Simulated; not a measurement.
# Gd in P-3m1, not its usual structure: parallel and opposed starts, part 2 of 2

Wanted: the moments of Gd in P-3m1, not its usual structure and the energy of each order that was tried.

Plane-wave spin-polarised DFT; first run at PBE with U = 6 eV on Gd f; each input names its own settings.

So far, largest site moment (μB): step 2 (order 1, typed as ferro ++++) 7.48; step 3 (antiferromagnetic, start moments [7.0, 7.0, -7.0, -7.0] μB …) 7.39.

This is not the structure that Gd takes at ambient pressure and room temperature; it is a model or a phase of other conditions.

In doubt: warnings of the run leave room for a lower electronic state (step 7), so energies may not be the lowest and differences between runs may mislead.

### 5. Run 4 (antiferro q=(0,1/2,0) +−+−−++−)

Level of this step: PBE with U = 6 eV on Gd f; plane-wave spin-polarised DFT, collinear, default PAW files, self-consistent single point.

The cell is doubled to 8 atoms to hold this order.

File input.yaml:

```yaml
crystal:
  lattice:
    - [3.6555206459, 0.0, 0.0]
    - [-3.655520646, 6.3315474868, 0.0]
    - [0.0, 0.0, 11.77960696]
  atoms:
    - { symbol: Gd, position: [0.0, 0.0, 0.0], spin: 7.0 }
    - { symbol: Gd, position: [0.0, 0.5, 0.0], spin: -7.0 }
    - { symbol: Gd, position: [0.0, 0.0, 0.5], spin: 7.0 }
    - { symbol: Gd, position: [0.0, 0.5, 0.5], spin: -7.0 }
    - { symbol: Gd, position: [0.33333333, 0.333333335, 0.24808348], spin: -7.0 }
    - { symbol: Gd, position: [0.33333333, 0.833333335, 0.24808348], spin: 7.0 }
    - { symbol: Gd, position: [0.66666667, 0.166666665, 0.75191652], spin: 7.0 }
    - { symbol: Gd, position: [0.66666667, 0.666666665, 0.75191652], spin: -7.0 }
magnetization:
  spin_polarized: true
kpoints:
  mp_grid: { grid: [14, 7, 4] }
hamiltonian:
  xc: pbe
  hubbard: { sites: [{ species: Gd, l: f, u_eff: 6.0 }] }
scf:
  occupations: { method: fermi_dirac, width: 0.1 }
checkpoint:
  write: ground.run
  compress: false
  write_wavefunctions: false
  write_every: 100000
```

Run with:

```console
dft run input.yaml --threads 2 --pin off --max-ram 5120MiB --backend cpu --events-out ev --progress --plain --runs-dir out
```

Numbers of over 12 decimals in the logs are rounded to 6 here.

Output:

```text
Gd: projections on atomic orbitals take those of the free atom [Kr 4d10] 4f7 5s2 5p6 5d1 6s2, of charge +0.00 (hamiltonian.pseudopotentials.projection_atoms); the dataset's partial waves leave at most 2.5e-4 of an orbital's norm unspanned inside its sphere
Engine: dft, aarch64-unknown-linux-gnu
Pseudopotentials: kind: paw
Pseudopotential: Gd, paw, valence charge 18, recommended cutoff 420 eV (normal), Gd.paw
Functional definition: PBE
  parameter kappa = 0.804
  parameter beta = 0.066725
  exchange = pbe_x(kappa = kappa, mu = beta*pi^2/3)
[...]
with nothing else changed it takes a maximum of at least 5.03 GiB, with nothing to spare, and 5.53 GiB leaves up to a tenth: --max-ram 5.53GiB where that set the maximum, else more of the term that did, and with no share typed, where 5.53 GiB is over 0.88 of the host's memory or its container's limit, a share of 0.88 or more that holds the maximum too (--max-ram-frac F), where one does; The budget is ten elevenths of [...]
```

Elapsed: 18 s, on 2 threads of Arm Neoverse V1, shared host; peak memory 1.6 GiB.

The program refused the input before any cycle.

The program's message: “Error: memory limit exceeded: the `scf loop` phase needs 5.03 GiB against the run's memory maximum of 5.00 GiB; largest carriers: wavefunctions 2.29 GiB, hubbard atomic tables 1.30 GiB, open shells' s …”

The program's reason: memory limit exceeded: the `scf loop` phase needs 5.03 GiB against the run's memory maximum of 5.00 GiB.

### 6. Start 5: antiferro q=(0,1/2,1/2) +−+−−++−

This order needs a doubled cell of 8 atoms.

input.yaml, the sections that differ from step 5:

```yaml
crystal:
  lattice:
    - [3.6555206459, 0.0, 0.0]
    - [-3.655520646, 6.3315474868, 0.0]
    - [-1.827760323, 3.1657737434, 11.77960696]
  atoms:
    - { symbol: Gd, position: [0.0, 0.0, 0.0], spin: 7.0 }
    - { symbol: Gd, position: [0.0, 0.5, 0.0], spin: -7.0 }
    - { symbol: Gd, position: [0.0, 0.75, 0.5], spin: 7.0 }
    - { symbol: Gd, position: [0.0, 0.25, 0.5], spin: -7.0 }
    - { symbol: Gd, position: [0.33333333, 0.209291595, 0.24808348], spin: -7.0 }
    - { symbol: Gd, position: [0.33333333, 0.709291595, 0.24808348], spin: 7.0 }
    - { symbol: Gd, position: [0.66666667, 0.790708405, 0.75191652], spin: 7.0 }
    - { symbol: Gd, position: [0.66666667, 0.290708405, 0.75191652], spin: -7.0 }
kpoints:
  mp_grid: { grid: [14, 14, 14] }
# magnetization, hamiltonian, scf, checkpoint: as in step 5
```

Output:

```text
Gd: projections on atomic orbitals take those of the free atom [Kr 4d10] 4f7 5s2 5p6 5d1 6s2, of charge +0.00 (hamiltonian.pseudopotentials.projection_atoms); the dataset's partial waves leave at most 2.5e-4 of an orbital's norm unspanned inside its sphere
Engine: dft, aarch64-unknown-linux-gnu
Pseudopotentials: kind: paw
Pseudopotential: Gd, paw, valence charge 18, recommended cutoff 420 eV (normal), Gd.paw
Functional definition: PBE
  parameter kappa = 0.804
  parameter beta = 0.066725
  exchange = pbe_x(kappa = kappa, mu = beta*pi^2/3)
[...]
with nothing else changed it takes a maximum of at least 22.82 GiB, with nothing to spare, and 25.10 GiB leaves up to a tenth: --max-ram 25.10GiB where that set the maximum, else more of the term that did, and with no share typed, where 25.10 GiB is over 0.88 of the host's memory or its container's limit, a share of 0.88 or more that holds the maximum too (--max-ram-frac F), where one does; The budget is ten eleventh [...]
```

Run time: 2.1 min. Hardware: 2 threads; peak memory 8.4 GiB.

The input was rejected at the start.

The program's message: “Error: memory limit exceeded: the `cold-start seed` phase needs 22.82 GiB against the run's memory maximum of 5.00 GiB; largest carriers: wavefunctions 14.18 GiB, hubbard atomic tables 8.03 GiB, unmod …”

The program's reason: memory limit exceeded: the `cold-start seed` phase needs 22.82 GiB against the run's memory maximum of 5.00 GiB.

### 7. Run 6 (antiferro +−+−)

A self-consistent run from these starting moments shows which magnetic state they lead to.

input.yaml, the sections that differ from step 6:

```yaml
crystal:
  lattice:
    - [3.6555206459, 0.0, 0.0]
    - [-1.827760323, 3.1657737434, 0.0]
    - [0.0, 0.0, 11.77960696]
  atoms:
    - { symbol: Gd, position: [0.0, 0.0, 0.0], spin: 7.0 }
    - { symbol: Gd, position: [0.0, 0.0, 0.5], spin: -7.0 }
    - { symbol: Gd, position: [0.33333333, 0.66666667, 0.24808348], spin: 7.0 }
    - { symbol: Gd, position: [0.66666667, 0.33333333, 0.75191652], spin: -7.0 }
kpoints:
  mp_grid: { grid: [14, 14, 4] }
# magnetization, hamiltonian, scf, checkpoint: as in step 6
```

Output:

```text
[...]
Crystal: 4 atoms, lattice volume = 136.320 Å³
Basis set: ecut = 420 eV, 2631 PW (Γ)
Bands: 60, of which v1, the nominal top of the filled ones, is band 36 counted from 1 (35 counted from 0)
Symmetry: 6 space group operations
[...]
k-points: 88 of 784 (time reversal used)
[...]
Absolute magnetization: 30.7670 μB (∫|ρ↑−ρ↓|, with the PAW one-centre terms)
[...]
Per-site moments (μB) at R_I (Å): [(7.398272, 1.486962), (-7.426225, 1.502101), (7.451782, 1.486962), (-7.458455, 1.486962)]
Free energy (F): -37328.527855 eV
[...]
Internal energy: -37328.330614 eV  (E = F + TS)
E sigma→0 (E₀):  -37328.429234 eV
Entropy (-TS):   -0.197240 eV (-49.310 meV/atom)
Fermi energy:    11.927694 eV
[...]
Occupation matrices written to <dir>
[key lines of the parts left out:]
SCF converged after 15 iterations (7 of them in the search for the orbital order of the open f shells)
Magnetization: -0.0487 μB (35.9757 up, 36.0243 down)
```

Elapsed: 3 min, on 2 threads; peak memory 1.5 GiB.

The run ends antiferromagnetic, with moments up to 7.46 μB, 7.05 meV an atom below the first run in free energy.

### 8. Ranking

Lowest of the starts tried; no proof of the ground state. Ranking, by row:

```tsv
typed order	final state	order kept	energy over the lowest (meV an atom)	energy (meV a magnetic atom)	largest moment (μB)	net moment (μB a cell)	atoms
antiferro +-+-	antiferromagnetic	yes	0	0	7.458	-0.049	4
ferro ++++	ferromagnetic	yes	7.052	7.052	7.483	31	4
antiferro ++--	antiferromagnetic	yes	8.607	8.607	7.389	0.001	4
```

### 9. Summary of results

```yaml
lowest_state_found: antiferromagnetic (typed antiferro +−+−)
largest_site_moment_in_that_state: 7.46 μB
net_moment_a_cell_in_that_state: -0.05 μB
next_state: ferromagnetic, 7.05 meV a magnetic atom higher
```

In words: Of the runs that finished, the antiferromagnetic state from the start «antiferro +−+−» lies lowest, with moments up to 7.46 μB, 7.1 meV a magnetic atom below the next, a ferromagnetic state. The moments on Gd change by no more than 2 % between the orders, so they keep their size. Not in the ranking, since the run did not finish: «antiferro q=(0,1/2,0) +−+−+−+−», «antiferro q=(0,1/2,0) +−+−−++−» and «antiferro q=(0,1/2,1/2) +−+−−++−».

**Limits.** Only free energies at a smearing of 0.1 eV are compared; with states at the Fermi level the differences shift at zero width. Only 3 distinct end states were reached, which is no proof of the ground state: further patterns and wavevectors are not in the ranking. The cell is a computed entry of a database, at its computed volume; whether it is the phase that this substance takes at low temperature was not checked, so the results belong to this structure alone. The 4f shell is half filled, so it carries no orbital moment to first order.

[Logs and program files are shortened in this print: banners, set-up blocks, solver, clock and traceback lines can be left out without a mark of their own.]

[Logs are printed without paths, hosts, clocks, repeated set-up lines and the standing remarks that a program may print on its own settings, such as how far it seeks lower states.]

[Hosts, paths, dates, database ids (printed as entryN), source tags and the programs' standing remarks are cut or masked in the printed files.]

[Where a cell is said to come from a database of computed structures, the database is the Materials Project.]
